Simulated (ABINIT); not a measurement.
# LiBr (Fm-3m): a self-consistent loop beyond G0W0, cycle by cycle, part 3 of 3

How far does self-consistency move the gap of LiBr (Fm-3m)?

ABINIT 10.8.3; PBE and many-body steps on it, plane waves. Known limits of the many-body steps: not at the basis limit; no spin-orbit coupling; coarse k mesh.

So far. Step 11 (evGW, cycle 1): Against G0W0 in ABINIT (4×4×4 mesh, 55 bands, screening to 130.6 eV, Godby-Needs plasmon pole), the gap moves by +0.773 eV. Step 14 (evGW, cycle 2): Against the cycle before, the gap moves by +0.073 eV.

## 15. Screening, 4×4×4 mesh, 55 bands, screening to 130.6 eV

This step: RPA screening on PBE, plane waves, norm-conserving pseudopotentials.

run.abi

```
acell 3*1.0 Angstrom
rprim 
  0.000000000000 2.750650000000 2.750650000000
  2.750650000000 0.000000000000 2.750650000000
  2.750650000000 2.750650000000 0.000000000000
ntypat 2
znucl 3 35
natom 2
typat 1 2
xred 
  0.000000000000 0.000000000000 0.000000000000
  0.500000000000 0.500000000000 0.500000000000
pp_dirpath "pseudos"
pseudos "Li.upf, Br.upf"
ecut 33
ngkpt 4 4 4
nshiftk 1
shiftk 0 0 0
kptopt 1
chksymbreak 0
istwfk *1
occopt 1
irdwfk 1
optdriver 3
nband 55
ecuteps 4.8
inclvkb 2
awtr 1
symchi 1
gwcalctyp 10
mbpt_sciss 3.061 eV
nqptdm 1
qptdm 
  0 0 0
indata_prefix "in"
outdata_prefix "out"
tmpdata_prefix "tmp"
```

Command:

```bash
$ OMP_NUM_THREADS=1 mpirun -n 4 abinit run.abi > log
```

Numbers of over 12 decimals in the logs are rounded to 6 here.

The log of the run:

```text
.Version 10.8.3 of ABINIT. v10.8.2 released Aug 2026.

 Symmetries : space group Fm -3 m (#225); Bravais cF (face-center cubic)
[... echo of the input left out ...]
== DATASET  1 ==================================================================
-   mpi_nproc: 4, omp_nthreads: 1 (-1 if OMP is not activated)

--- !DatasetInfo
iteration_state: {dtset: 1, }
dimensions: {natom: 2, nkpt: 8, mband: 55, nsppol: 1, nspinor: 1, nspden: 1, mpw: 2637, }
cutoff_energies: {ecut:  33.0, pawecutdg:  -1.0, }
[...]
[... chi0 elements left out ...]
 For q-point:  0.000010 0.000020 0.000030
  dielectric constant =   2.7557
  dielectric constant without local fields =   3.1523

  Average fulfillment of the sum rule on Im[epsilon] for q-point    1 :     82.54  [%]
[... wings left out ...]
== END DATASET(S) ==============================================================
================================================================================

 -outvars: echo values of variables after computation  --------
           etotal      0.0000000000E+00
            nband          55
             nkpt           8
          spgroup         225
 [... the other variables as echoed above ...]

 Calculation completed.
```

The job ended after 5.5 s (4 MPI ranks of AMD EPYC 7571, shared host; peak memory 0.21 GiB).

Numbers from this step:

| Quantity | Value |
| --- | --- |
| ε∞ with local fields, on this mesh, along the program's q direction | 2.756 |
| the same without local fields | 3.152 |
| plasma frequency | 18.20 eV |
| plane waves in the screening matrix | 137 |

This screening uses the functional's bands under a rigid shift, the mean opening of the cycle before.

## 16. Screening, 4×4×4 mesh, 55 bands, screening to 130.6 eV

This step: RPA screening on PBE from quasiparticle energies, plane waves, norm-conserving pseudopotentials.

Changes to run.abi since step 15:

```diff
@@ -29,7 +29,13 @@
 symchi 1
+irdqps 1
 gwcalctyp 10
-mbpt_sciss 3.061 eV
-nqptdm 1
+nqptdm 7
 qptdm 
-  0 0 0
+  0.2500000000 0.0000000000 0.0000000000
+  0.5000000000 0.0000000000 0.0000000000
+  0.2500000000 0.2500000000 0.0000000000
+  0.5000000000 0.2500000000 0.0000000000
+  -0.2500000000 0.2500000000 0.0000000000
+  0.5000000000 0.5000000000 0.0000000000
+  -0.2500000000 0.5000000000 0.2500000000
 indata_prefix "in"
```

mrgscr.stdin

```
2
merged
q0_SCR
out_SCR
1
```

Command:

```bash
$ OMP_NUM_THREADS=1 mpirun -n 4 abinit run.abi > log; mrgscr < mrgscr.stdin
```

The log of the run:

```text
.Version 10.8.3 of ABINIT. v10.8.2 released Aug 2026.

 Symmetries : space group Fm -3 m (#225); Bravais cF (face-center cubic)
[... echo of the input left out ...]
== DATASET  1 ==================================================================
-   mpi_nproc: 4, omp_nthreads: 1 (-1 if OMP is not activated)

--- !DatasetInfo
iteration_state: {dtset: 1, }
dimensions: {natom: 2, nkpt: 8, mband: 55, nsppol: 1, nspinor: 1, nspden: 1, mpw: 2637, }
cutoff_energies: {ecut:  33.0, pawecutdg:  -1.0, }
[...]
q-point number  1        q = ( 0.250000, 0.000000, 0.000000) [r.l.u.]
--------------------------------------------------------------------------------
[... chi0 elements left out ...]
  Average fulfillment of the sum rule on Im[epsilon] for q-point    2 :    106.60  [%]

--------------------------------------------------------------------------------
  q-point number  2        q = ( 0.500000, 0.000000, 0.000000) [r.l.u.]
--------------------------------------------------------------------------------
[... chi0 elements left out ...]
  Average fulfillment of the sum rule on Im[epsilon] for q-point    3 :     96.21  [%]

 [... 5 further q-points ...]
```

Run time: 9.4 s. Hardware: 4 MPI ranks; peak memory 0.47 GiB.

Numbers from this step:

* plasma frequency: 18.20 eV
* plane waves in the screening matrix: 137

This screening reads the quasiparticle levels of the cycle before.

## 17. evGW, cycle 3

This step: evGW on PBE, plane waves, norm-conserving pseudopotentials.

Changes to run.abi since step 16:

```diff
@@ -23,12 +23,10 @@
 irdwfk 1
-optdriver 3
+optdriver 4
 nband 55
-ecuteps 4.8
-inclvkb 2
-awtr 1
-symchi 1
-irdqps 1
 gwcalctyp 10
-nqptdm 7
-qptdm 
+ecutsigx 33
+symsigma 1
+nkptgw 8
+kptgw 
+  0.0000000000 0.0000000000 0.0000000000
   0.2500000000 0.0000000000 0.0000000000
@@ -40,2 +38,15 @@
   -0.2500000000 0.5000000000 0.2500000000
+bdgw 
+  1 15
+  1 15
+  1 15
+  1 15
+  1 15
+  1 15
+  1 15
+  1 15
+ecuteps 4.8
+irdscr 1
+ppmodel 1
+irdqps 1
 indata_prefix "in"
```

Command:

```bash
$ OMP_NUM_THREADS=1 mpirun -n 4 abinit run.abi > log
```

The log of the run:

```text
.Version 10.8.3 of ABINIT. v10.8.2 released Aug 2026.

 Symmetries : space group Fm -3 m (#225); Bravais cF (face-center cubic)
[... echo of the input left out ...]
== DATASET  1 ==================================================================
-   mpi_nproc: 4, omp_nthreads: 1 (-1 if OMP is not activated)

--- !DatasetInfo
iteration_state: {dtset: 1, }
dimensions: {natom: 2, nkpt: 8, mband: 55, nsppol: 1, nspinor: 1, nspden: 1, mpw: 2637, }
cutoff_energies: {ecut:  33.0, pawecutdg:  -1.0, }
[...]
.  kptgw no:  3; Maximum DeltaE = (  -0.091   0.001) for band index:  2
[...]
.  kptgw no:  7; Maximum DeltaE = (   0.012   0.000) for band index: 14
.  kptgw no:  8; Maximum DeltaE = (  -0.096  -0.007) for band index:  2

== END DATASET(S) ==============================================================
================================================================================

 -outvars: echo values of variables after computation  --------
           etotal      0.0000000000E+00
            nband          55
             nkpt           8
          spgroup         225
 [... the other variables as echoed above ...]

 Calculation completed.
```

It took 71 s on 4 MPI ranks; peak memory 1.1 GiB.

Numbers from this step:

```yaml
quasiparticle_gap_on_the_mesh: 7.788 eV
gap_of_the_density_functional_on_the_mesh: 4.938 eV
k_of_the_valence_top: 0, 0, 0
k_of_the_conduction_bottom: 0, 0, 0
least_direct_quasiparticle_gap_on_the_computed_points: 7.788 eV
```

Against the cycle before, the gap moves by +0.008 eV.

## 18. Side by side

Times are wall times on 4 MPI ranks of AMD EPYC 7571, shared host, good to a factor of about two. A run's time includes the screening step that it read.

```
           run   mesh  bands  screening cutoff (eV)  DFT gap (eV)  gap on the mesh (eV)  direct (eV)  ε∞ used  time
          G0W0  4×4×4     55                  130.6         4.938                 6.934        6.934     3.34  17 s
evGW0, cycle 1  4×4×4     55                  130.6         4.938                 7.369        7.369     3.34  86 s
evGW0, cycle 2  4×4×4     55                  130.6         4.938                 7.235        7.235     3.34  87 s
evGW0, cycle 3  4×4×4     55                  130.6         4.938                 7.247        7.247     3.34  93 s
evGW0, cycle 4  4×4×4     55                  130.6         4.938                 7.244        7.244     3.34  89 s
 evGW, cycle 1  4×4×4     55                  130.6         4.938                 7.707        7.707     2.84  95 s
 evGW, cycle 2  4×4×4     55                  130.6         4.938                 7.780        7.780     2.77  90 s
 evGW, cycle 3  4×4×4     55                  130.6         4.938                 7.788        7.788     2.76  86 s
```

## 19. Summary of results

| Quantity | Value |
| --- | --- |
| G0W0 | 6.934 eV |
| evGW0, cycle 1 | 7.369 eV |
| evGW0, cycle 2 | 7.235 eV |
| evGW0, cycle 3 | 7.247 eV |
| evGW0, cycle 4 | 7.244 eV |
| evGW, cycle 1 | 7.707 eV |
| evGW, cycle 2 | 7.780 eV |
| evGW, cycle 3 | 7.788 eV |
| known limits | not at the basis limit; no spin-orbit coupling; coarse k mesh |

Only the bands that the input lists are updated; the others, empty or deep, keep the functional's energies or take a rigid shift. The evGW loop starts from the last levels of evGW0, so its cycles and time come on top of those. evGW0 ends at 7.24 eV, +0.31 eV from G0W0, after 4 cycles that took 5.2 min beside the first screening; the last moved the gap by 0.003 eV. evGW ends at 7.79 eV, +0.85 eV from G0W0, after 3 cycles that took 4.5 min beside the first screening; the last moved the gap by 0.008 eV. The first cycle of evGW0 takes the full correction, without the factor Z, so it overshoots the one-shot value. Bands and cutoff are finite, so the gap is not at the basis limit. The miss can reach some tenths of an eV and take either sign; the mesh is an error of its own. The 4×4×4 mesh is coarse for this cell, which bears on the long-range parts of exchange and screening. In the updated screening the q = 0 part is built from Kohn-Sham bands under a rigid shift, the other q from the quasiparticle levels. The many-body steps are scalar-relativistic: spin-orbit coupling is not in them.

[Paths, hosts, dates, memory and timing lines, banners, echoed tables and standing remarks are left out of the program output.]

[Logs are printed without paths, hosts, clocks, repeated set-up lines and the standing remarks that a program may print on its own settings, such as how far it seeks lower states.]

[Runs of the session that timed out or met a known fault of the program may be left out.]

[Hosts, paths, dates, database ids (printed as entryN), source tags and the programs' standing remarks are cut or masked in the printed files.]

[G0W0 gaps are taken among the corrected bands and points alone; a level outside them can change the order at an edge.]

[Where the unnamed code stands beside ABINIT at settings called matched, ABINIT's density can come from a denser mesh and the files from another edition; pairs whose starting gaps differed by over 0.03 eV were left out, so agreement reads better than it is.]
